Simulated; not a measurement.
## HgIBr (model structure) sheet: optical absorption

Aim: how much light one layer of HgIBr (model structure) absorbs, and at which energies. The cell was made here by substitution or stacking, whether or not such a phase is known.

Method: DFT, PBE, plane-wave PAW, default files, scalar-relativistic, independent-particle optical response without local fields.

**1. Set-up**

The cell holds 3 atoms: 1 Hg, 1 I and 1 Br. Its edges and angles: a = 4.063 Å, b = 4.063 Å, c = 30.143 Å, α = 90.0°, β = 90.0°, γ = 60.0°. All Cd replaced by Hg in a single layer of CdIBr. Vacuum lies along c. The height across the vacuum is the one that the program set for its solve, not the one typed.

**2. Relaxation**

The structure was built or cut out here, so it is relaxed before any spectrum is computed.

This step: DFT, PBE, plane-wave PAW, default files, scalar-relativistic, relaxation.

The input, input.yaml:

```yaml
crystal:
  lattice:
    - [4.06325299, 0.0, 0.0]
    - [2.03162649, 3.51888031, 0.0]
    - [0.0, 0.0, 19.25888555]
  atoms:
    - { symbol: Hg, position: [0.66666667, 0.66666667, 0.49405266] }
    - { symbol: I, position: [0.33333333, 0.33333333, 0.58233993] }
    - { symbol: Br, position: [0.0, 0.0, 0.41766007] }
  periodic: [true, true, false]
kpoints:
  mp_grid: { grid: [8, 8, 1] }
scf:
  occupations: { method: fermi_dirac, width: 0.05 }
hamiltonian:
  xc: pbe
  pseudopotentials: { kind: paw }
output:
  forces: true
  stress: true
relax:
  f_tol: 0.02
  max_steps: 50
  cell: {}
```

Started as:

```sh
> dft run input.yaml --threads 4 --pin off --max-ram 8192MiB --backend cpu --events-out ev --progress --plain --runs-dir out
```

Numbers of over 12 decimals in the logs are rounded to 6 here.

The program printed:

```text
Warning: crystal.periodic: the lattice vector that does not repeat stood 0.000° off the slab's normal, 19.259 Å along it as the deck builds it. The run solves the slab on a vector along the normal, 30.143 Å long, with every atom where it was (on the deck's vector they left 16.09 Å outside them, and the widest stretch free of ions among them is 1.70 Å). A fractional position that the run reports is one of the run's ce [...]
crystal.periodic: the lattice vector that does not repeat stood 0.000° off the slab's normal, 19.259 Å along it as the deck builds it. The run solves the slab on a vector along the normal, 30.143 Å long, with every atom where it was (on the deck's vector they left 16.09 Å outside them, and the widest stretch free of ions among them is 1.70 Å). A fractional position that the run reports is one of the run's cell, which [...]
Engine: dft, x86_64-unknown-linux-gnu
Pseudopotentials: kind: paw
Pseudopotential: Hg, paw, valence charge 20, recommended cutoff 420 eV (normal), Hg.paw
Pseudopotential: I, paw, valence charge 17, recommended cutoff 420 eV (normal), I.paw
Pseudopotential: Br, paw, valence charge 7, recommended cutoff 420 eV (normal), Br.paw
Functional definition: PBE
  parameter kappa = 0.804
  parameter beta = 0.066725
  exchange = pbe_x(kappa = kappa, mu = beta*pi^2/3)
  correlation = pbe_c(beta = beta)
Crystal: 3 atoms, lattice volume = 430.989 Å³
Basis set: ecut = 420 eV, 8381 PW (Γ), exchange–correlation on 60×60×432 points (8 copies of the dense FFT grid, shifted against one another)
Bands: 27, of which v1, the nominal top of the filled ones, is band 22 counted from 1 (21 counted from 0)
Symmetry: 6 space group operations
Space group: P3m1 (ITA 156), of the structure as read, at distance tolerance 7.6e-5 Å
k-points: 10 of 64 (time reversal used)
Non-local potential: Hg, projectors of the file, l = 0: 3, l = 1: 2, l = 2: 2, l = 3: 1
Non-local potential: I, projectors of the file, l = 0: 2, l = 1: 2, l = 2: 2, l = 3: 2
Non-local potential: Br, projectors of the file, l = 0: 2, l = 1: 2, l = 2: 2
PAW form: soft (Blöchl's): semilocal exchange-correlation on the pseudo side does not see the compensation charge
PAW one-centre angular grid: Hg, 590 points (default); XC on 64 Gauss nodes
PAW one-centre angular grid: I, 590 points (default); XC on 64 Gauss nodes
PAW one-centre angular grid: Br, 110 points (default); XC on 64 Gauss nodes
Initial density: superposition of atomic densities (neutral atoms: chi_scale 0, normalization atom), corrected by the library's trained network
Initial wavefunctions: pseudopotential atomic-orbital guess
Functional: x = pbe(κ = 0.804, μ = 0.219515), c = pbe(β = 0.066725)
SCF iter   1: F=—  HF=-24110.268775 eV  |F-HF|=—  |Δ(HF+E_count)|=         —  Δρ=7.65e-4  dr2=1.81e-2  ethr=1.77e-3  ⟨swp⟩=20.4  Hψ=2357  notcnv=0
preconditioner: auto → Resta (q_TF=auto, 1.865 Å⁻¹)  ε∞=1.7  [insulator: Δε(μ)=1.760 eV  Ē_g=10.936 eV  σ=0.050 eV  W_gap=1.00  n_scr=46 (ndim 8)  ℏωp=9.1 eV  f_vac=0.771  D(μ)=0.00/eV (n_scr^D=0)  ε∞_Penn≈1.7  vacuum switching on, ρ_ref=8.7e-3 e/Å³]
SCF iter   2: F=—  HF=-24110.273564 eV  |F-HF|=—  |Δ(HF+E_count)|=   4.79e-3  Δρ=7.34e-4  dr2=2.23e-2  ethr=4.11e-5  ⟨swp⟩=4.1  Hψ=788  notcnv=0  defer=6
SCF iter   3: F=—  HF=-24110.270517 eV  |F-HF|=—  |Δ(HF+E_count)|=   3.05e-3  Δρ=2.17e-4  dr2=1.69e-4  ethr=4.11e-5  ⟨swp⟩=2.8  Hψ=354  notcnv=0  defer=6
SCF iter   4: F=—  HF=-24110.270751 eV  |F-HF|=—  |Δ(HF+E_count)|=   2.34e-4  Δρ=9.85e-5  dr2=5.58e-5  ethr=3.84e-7  ⟨swp⟩=4.1  Hψ=661  notcnv=0  defer=6
SCF iter   5: F=—  HF=-24110.270853 eV  |F-HF|=—  |Δ(HF+E_count)|=   1.02e-4  Δρ=3.15e-5  dr2=3.51e-6  ethr=1.27e-7  ⟨swp⟩=3.3  Hψ=521  notcnv=0  defer=6
SCF iter   6: F=—  HF=-24110.270859 eV  |F-HF|=—  |Δ(HF+E_count)|=   5.76e-6  Δρ=1.04e-5  dr2=5.93e-7  ethr=7.97e-9  ⟨swp⟩=3.0  Hψ=534  notcnv=0  defer=6
SCF iter   7: F=-24110.270859 eV  HF=-24110.270859 eV  |F-HF|=3.86e-8  |Δ(HF+E_count)|=   1.81e-7  Δρ=2.60e-6  dr2=2.91e-8  ethr=2.27e-10  ⟨swp⟩=5.0  Hψ=1499  notcnv=0
SCF 1 converged in 7 iterations: F = -24110.270859 eV  dr2 = 2.91e-8
  greatest PAW one-centre occupation: 1.000 electrons in one spin orbital (limit 2), on the Hg atom at site 0 (counted from 0), in its partial waves of l = 0
relax step   1: F+E_penalty+E_count = -24110.27085903 eV  Δ(F+E_penalty+E_count) = +0.000e0 eV  max|allowed force component| = 9.789e-1 eV/Å  Δτ_max = 0.0000 Å  P = +4.201 N/m  Ω = 430.989 Å³  fix = [c, alpha, beta]  reactions: c +0.000 N/m  (7 SCF iters, dr2 threshold 1.00e-7 eV, accepted)
Crystal: 3 atoms, lattice volume = 442.424 Å³
Basis set: ecut = 420 eV, 8585 PW (Γ), exchange–correlation on 60×60×432 points (8 copies of the dense FFT grid, shifted against one another)
Initial density: handed on by an earlier stage of this run
Initial wavefunctions: those handed on with the density
iter 1 solved again at ethr=5.37e-5 eV; its pass at ethr=3.10e-3 eV (dr2=2.36e-2 eV) is discarded
SCF iter   1: F=—  HF=-24110.453760 eV  |F-HF|=—  |Δ(HF+E_count)|=         —  Δρ=2.25e-3  dr2=2.31e-2  ethr=5.37e-5  ⟨swp⟩=2.8  Hψ=2031  notcnv=0
preconditioner: auto → Resta (q_TF=auto, 1.857 Å⁻¹)  ε∞=1.7  [insulator: Δε(μ)=1.293 eV  Ē_g=10.516 eV  σ=0.050 eV  W_gap=1.00  n_scr=46 (ndim 8)  ℏωp=9.0 eV  f_vac=0.759  D(μ)=0.00/eV (n_scr^D=0)  ε∞_Penn≈1.7  vacuum switching on, ρ_ref=8.0e-3 e/Å³]
SCF iter   2: F=—  HF=-24110.450660 eV  |F-HF|=—  |Δ(HF+E_count)|=   3.10e-3  Δρ=1.18e-3  dr2=1.15e-2  ethr=5.25e-5  ⟨swp⟩=3.1  Hψ=397  notcnv=0
SCF iter   3: F=—  HF=-24110.451160 eV  |F-HF|=—  |Δ(HF+E_count)|=   4.99e-4  Δρ=7.39e-4  dr2=1.26e-2  ethr=2.62e-5  ⟨swp⟩=3.0  Hψ=464  notcnv=0
SCF iter   4: F=—  HF=-24110.449760 eV  |F-HF|=—  |Δ(HF+E_count)|=   1.40e-3  Δρ=2.38e-4  dr2=2.15e-4  ethr=2.62e-5  ⟨swp⟩=2.4  Hψ=379  notcnv=0
SCF iter   5: F=—  HF=-24110.449868 eV  |F-HF|=—  |Δ(HF+E_count)|=   1.08e-4  Δρ=7.81e-5  dr2=2.98e-5  ethr=4.88e-7  ⟨swp⟩=3.9  Hψ=628  notcnv=0
SCF iter   6: F=—  HF=-24110.449875 eV  |F-HF|=—  |Δ(HF+E_count)|=   7.15e-6  Δρ=2.58e-5  dr2=2.60e-6  ethr=6.77e-8  ⟨swp⟩=3.1  Hψ=438  notcnv=0
SCF iter   7: F=—  HF=-24110.449877 eV  |F-HF|=—  |Δ(HF+E_count)|=   2.14e-6  Δρ=7.81e-6  dr2=3.27e-7  ethr=5.92e-9  ⟨swp⟩=3.0  Hψ=489  notcnv=0
SCF iter   8: F=-24110.449878 eV  HF=-24110.449877 eV  |F-HF|=3.65e-8  |Δ(HF+E_count)|=   2.06e-7  Δρ=2.46e-6  dr2=1.69e-8  ethr=6.82e-10  ⟨swp⟩=6.1  Hψ=1089  notcnv=0
SCF 2 converged in 8 iterations: F = -24110.449878 eV  dr2 = 1.69e-8
relax step   2: F+E_penalty+E_count = -24110.44987751 eV  Δ(F+E_penalty+E_count) = -1.790e-1 eV  max|allowed force component| = 2.387e-1 eV/Å  Δτ_max = 0.1948 Å  P = +0.769 N/m  Ω = 442.424 Å³  energy of the carried Pulay correction = -4.077e-4 eV  fix = [c, alpha, beta]  reactions: c +0.000 N/m  (8 SCF iters, dr2 threshold 3.00e-7 eV, accepted)
Crystal: 3 atoms, lattice volume = 444.728 Å³
Basis set: ecut = 420 eV, 8621 PW (Γ), exchange–correlation on 60×60×432 points (8 copies of the dense FFT grid, shifted against one another)
iter 1 solved again at ethr=3.58e-6 eV; its pass at ethr=3.10e-3 eV (dr2=1.57e-3 eV) is discarded
SCF iter   1: F=—  HF=-24110.466848 eV  |F-HF|=—  |Δ(HF+E_count)|=         —  Δρ=6.09e-4  dr2=1.92e-3  ethr=3.58e-6  ⟨swp⟩=3.5  Hψ=1797  notcnv=0
preconditioner: auto → Resta (q_TF=auto, 1.855 Å⁻¹)  ε∞=1.7  [insulator: Δε(μ)=1.425 eV  Ē_g=10.589 eV  σ=0.050 eV  W_gap=1.00  n_scr=46 (ndim 8)  ℏωp=9.0 eV  f_vac=0.763  D(μ)=0.00/eV (n_scr^D=0)  ε∞_Penn≈1.7  vacuum switching on, ρ_ref=8.1e-3 e/Å³]
SCF iter   2: F=—  HF=-24110.466468 eV  |F-HF|=—  |Δ(HF+E_count)|=   3.80e-4  Δρ=3.00e-4  dr2=5.59e-4  ethr=3.58e-6  ⟨swp⟩=2.7  Hψ=421  notcnv=0
SCF iter   3: F=—  HF=-24110.466463 eV  |F-HF|=—  |Δ(HF+E_count)|=   5.17e-6  Δρ=1.67e-4  dr2=6.50e-4  ethr=1.27e-6  ⟨swp⟩=2.6  Hψ=392  notcnv=0
SCF iter   4: F=—  HF=-24110.466384 eV  |F-HF|=—  |Δ(HF+E_count)|=   7.92e-5  Δρ=6.90e-5  dr2=4.26e-5  ethr=1.27e-6  ⟨swp⟩=2.2  Hψ=331  notcnv=0
SCF iter   5: F=—  HF=-24110.466483 eV  |F-HF|=—  |Δ(HF+E_count)|=   9.89e-5  Δρ=2.16e-5  dr2=1.49e-6  ethr=9.67e-8  ⟨swp⟩=2.7  Hψ=419  notcnv=0
SCF iter   6: F=-24110.466484 eV  HF=-24110.466484 eV  |F-HF|=4.56e-8  |Δ(HF+E_count)|=   1.26e-6  Δρ=8.01e-6  dr2=1.94e-7  ethr=6.82e-10  ⟨swp⟩=7.4  Hψ=1285  notcnv=0
SCF 3 converged in 6 iterations: F = -24110.466484 eV  dr2 = 1.94e-7
relax step   3: F+E_penalty+E_count = -24110.46648386 eV  Δ(F+E_penalty+E_count) = -1.661e-2 eV  max|allowed force component| = 4.176e-2 eV/Å  Δτ_max = 0.0487 Å  P = +1.075 N/m  Ω = 444.728 Å³  energy of the carried Pulay correction = -4.885e-4 eV  fix = [c, alpha, beta]  reactions: c +0.000 N/m  (6 SCF iters, dr2 threshold 3.00e-7 eV, accepted)
[...]
relax step   4: F+E_penalty+E_count = -24110.49215663 eV  Δ(F+E_penalty+E_count) = -2.567e-2 eV  max|allowed force component| = 3.391e-2 eV/Å  Δτ_max = 0.0490 Å  P = +0.632 N/m  Ω = 459.477 Å³  energy of the carried Pulay correction = -9.962e-4 eV  fix = [c, alpha, beta]  reactions: c +0.000 N/m  (7 SCF iters, dr2 threshold 3.00e-7 eV, accepted)
[...]
relax step   5: F+E_penalty+E_count = -24110.50130063 eV  Δ(F+E_penalty+E_count) = -9.144e-3 eV  max|allowed force component| = 1.464e-2 eV/Å  Δτ_max = 0.0286 Å  P = +0.073 N/m  Ω = 474.391 Å³  energy of the carried Pulay correction = -1.493e-3 eV  fix = [c, alpha, beta]  reactions: c +0.000 N/m  (6 SCF iters, dr2 threshold 3.00e-7 eV, accepted)
[...]
relax step   6: F+E_penalty+E_count = -24110.50137982 eV  Δ(F+E_penalty+E_count) = -7.919e-5 eV  max|allowed force component| = 3.915e-3 eV/Å  Δτ_max = 0.0024 Å  P = +0.004 N/m  Ω = 475.961 Å³  energy of the carried Pulay correction = -1.544e-3 eV  fix = [c, alpha, beta]  reactions: c +0.000 N/m  (8 SCF iters, dr2 threshold 7.65e-9 eV, accepted)
Initial wavefunctions: pseudopotential atomic-orbital guess (no wavefunctions were taken with the density)
iter 1 solved again at ethr=1.77e-6 eV; its pass at ethr=3.10e-3 eV (dr2=7.80e-4 eV) is discarded
SCF iter   1: F=—  HF=-24110.479017 eV  |F-HF|=—  |Δ(HF+E_count)|=         —  Δρ=4.09e-4  dr2=3.01e-5  ethr=1.77e-6  ⟨swp⟩=4.3  Hψ=2992  notcnv=0
preconditioner: auto → Resta (q_TF=auto, 1.835 Å⁻¹)  ε∞=1.7  [insulator: Δε(μ)=1.649 eV  Ē_g=10.467 eV  σ=0.050 eV  W_gap=1.00  n_scr=58 (ndim 8)  ℏωp=8.7 eV  f_vac=0.769  D(μ)=0.00/eV (n_scr^D=0)  ε∞_Penn≈1.7  vacuum switching on, ρ_ref=7.9e-3 e/Å³]
SCF iter   2: F=—  HF=-24110.494439 eV  |F-HF|=—  |Δ(HF+E_count)|=   1.54e-2  Δρ=2.05e-4  dr2=8.97e-6  ethr=6.85e-8  ⟨swp⟩=3.7  Hψ=655  notcnv=0
SCF iter   3: F=—  HF=-24110.500498 eV  |F-HF|=—  |Δ(HF+E_count)|=   6.06e-3  Δρ=9.07e-5  dr2=6.58e-6  ethr=2.04e-8  ⟨swp⟩=3.3  Hψ=524  notcnv=0
SCF iter   4: F=—  HF=-24110.502167 eV  |F-HF|=—  |Δ(HF+E_count)|=   1.67e-3  Δρ=3.68e-5  dr2=4.44e-6  ethr=1.50e-8  ⟨swp⟩=2.8  Hψ=454  notcnv=0
SCF iter   5: F=—  HF=-24110.502377 eV  |F-HF|=—  |Δ(HF+E_count)|=   2.10e-4  Δρ=1.43e-5  dr2=2.86e-7  ethr=1.01e-8  ⟨swp⟩=2.3  Hψ=346  notcnv=0
SCF iter   6: F=—  HF=-24110.502457 eV  |F-HF|=—  |Δ(HF+E_count)|=   8.03e-5  Δρ=3.74e-6  dr2=1.69e-8  ethr=6.50e-10  ⟨swp⟩=2.9  Hψ=463  notcnv=0
SCF iter   7: F=—  HF=-24110.502468 eV  |F-HF|=—  |Δ(HF+E_count)|=   1.08e-5  Δρ=7.61e-7  dr2=1.32e-9  ethr=3.84e-11  ⟨swp⟩=3.2  Hψ=509  notcnv=0
SCF iter   8: F=—  HF=-24110.502468 eV  |F-HF|=—  |Δ(HF+E_count)|=   5.91e-7  Δρ=1.67e-7  dr2=1.09e-10  ethr=3.00e-12  ⟨swp⟩=2.8  Hψ=505  notcnv=0
SCF iter   9: F=-24110.502468 eV  HF=-24110.502468 eV  |F-HF|=6.40e-10  |Δ(HF+E_count)|=   4.10e-8  Δρ=3.93e-8  dr2=1.13e-11  ethr=1.00e-12  ⟨swp⟩=7.6  Hψ=1713  notcnv=0
SCF 7 converged in 9 iterations: F = -24110.502468 eV  dr2 = 1.13e-11
relax step   7: F+E_penalty+E_count = -24110.50246828 eV  Δ(F+E_penalty+E_count) = -1.088e-3 eV  max|allowed force component| = 3.738e-3 eV/Å  Δτ_max = 0.0000 Å  P = -0.003 N/m  Ω = 475.961 Å³  fix = [c, alpha, beta]  reactions: c -0.000 N/m  stress off target by 2.65e-3 N/m on what of the cell is left free  SCF on the basis re-selected at this cell (its energy is not comparable with the rows above)  (9 SCF iters)
basis re-selected at this cell: Δ(F+E_penalty+E_count) = -1.088e-3 eV, ΔP = -0.007 N/m vs the last step (what re-selecting the basis moved, of the pressure what is left beyond the Pulay correction that the steps carried, after the strain that the cell walked since its last selection, with what the two solves' SCF thresholds leave and, on support functions, any second-order correction that the steps lacked; it is no m [...]
SCF converged after 9 iterations
Free energy (F): -24110.502468 eV
Harris-Foulkes:  -24110.502468 eV  (|F-HF|=6.40e-10)
Internal energy: -24110.502468 eV  (E = F + TS)
E sigma→0 (E₀):  -24110.502468 eV
Entropy (-TS):   -0.000000 eV (-0.000 meV/atom)
Fermi energy:    -5.586884 eV
--- Per-component energies (eV) ---
  E_band       = -1447.781591
  E_kinetic    = 922.285488
  E_local      = -72628.385360  (includes V_loc(G=0)·N_el)
  E_nonlocal   = 53.543212
  E_hartree    = 35781.789977
  E_xc         = -610.152004
  E_vxc        = -490.699007  (∫ρ·V_xc dr)
  E_paw        = -17007.140626  (= ΣΔE_a)
  E_vpaw       = -868.106635  (= ΣTr[D̂ρ^β])
  E_aug_tail   = 0.000941  (compensation charges beyond the density's cutoff)
  E_ewald      = 29377.555904
  E_smearing   = -0.000000  (= −TS)
  E_closure    = 0.000000  (closes the sum)
  Σ components = -24110.502468   (vs F -24110.502468, Δ=0.00e0)
--- Forces (eV/Å), atoms counted from 1 ---
  atom   1  Hg    -0.00000000    -0.00000000    -0.00373770
  atom   2  I      0.00000000    -0.00000000     0.00083765
  atom   3  Br     0.00000000     0.00000000     0.00290004
  max |Σ_I F_I| component: 1.25e-9 eV/Å
--- 2D stress c σ (N/m, compression-positive) ---
       -0.002654       0.000000       0.000000
        0.000000      -0.002654       0.000000
        0.000000       0.000000      -0.000000
  P = ½ c Tr σ = -0.0027 N/m
--- Relaxed structure (6 steps of the walk, 6 accepted, 1 SCFs on fresh bases) ---
  F+E_penalty+E_count = -24110.50246828 eV   max|allowed force component| = 3.738e-3 eV/Å   (the final SCF, on the basis selected at the relaxed cell)
  cell:  # Å, volume = 475.9608 Å³
    - [4.269985, 3.03362446508243e-9, 0]
    - [2.134992, 3.697915, 0]
    - [0, 0, 30.143101]
  atoms:
    - { symbol: Hg, position: [0.666667, 0.666667, 0.315735] }
    - { symbol: I, position: [0.333333, 0.333333, 0.374260] }
    - { symbol: Br, position: [0, -1.2473003674269994e-18, 0.264578] }
```

Elapsed: 15 s, on 4 threads of Intel Xeon Platinum 8375C at 2.90GHz (Ice Lake), shared host; peak memory 0.84 GiB; 57 s of CPU time.

With the open boundary the program solves in a cell lengthened to 30.1 Å along the normal; volumes below are of that cell.

The steps of the relaxation:

| step | energy less that of the first step (eV) | largest force component (eV/Å) | volume (Å³) |
| --- | --- | --- | --- |
| 1 | 0.0000 | 0.9789 | 430.99 |
| 2 | -0.1790 | 0.2387 | 442.42 |
| 3 | -0.1956 | 0.0418 | 444.73 |
| 4 | -0.2213 | 0.0339 | 459.48 |
| 5 | -0.2304 | 0.0146 | 474.39 |
| 6 | -0.2305 | 0.0039 | 475.96 |
| 7* | -0.2316 | 0.0037 | 475.96 |

Relaxation steps marked * repeat the geometry before them on a plane-wave basis chosen anew for their cell, so energy and pressure can jump there.

Forces are held to the 6 operations that the run works with; a distortion that breaks them can't arise in this run.

| cell as run | before | after | change |
| --- | --- | --- | --- |
| a (Å) | 4.063 | 4.270 | +5.1 % |
| b (Å) | 4.063 | 4.270 | +5.1 % |

The atoms that moved most (Å, along periodic axes as changes of fractional coordinates times the final cell, across vacuum about the mean position):

| atom | dx | dy | dz | length |
| --- | --- | --- | --- | --- |
| Br3 | 0.000 | 0.000 | -0.068 | 0.068 |
| I2 | 0.000 | 0.000 | 0.066 | 0.066 |

Final coordinates:

```
Hg I Br
1.0
     4.26998    0.00000    0.00000
     2.13499    3.69792    0.00000
     0.00000    0.00000   30.14310
Hg I Br
1 1 1
Direct
  0.66667 0.66667 0.31574
  0.33333 0.33333 0.37426
  0.00000 0.00000 0.26458
```

The relaxation ends with a largest force component of 0.0037 eV/Å.

(Continued in part 2 of 2.)

[Logs are printed without paths, hosts, clocks, repeated set-up lines and the standing remarks that a program may print on its own settings, such as how far it seeks lower states.]

[Hosts, paths, dates, database ids (printed as entryN), source tags and the programs' standing remarks are cut or masked in the printed files.]
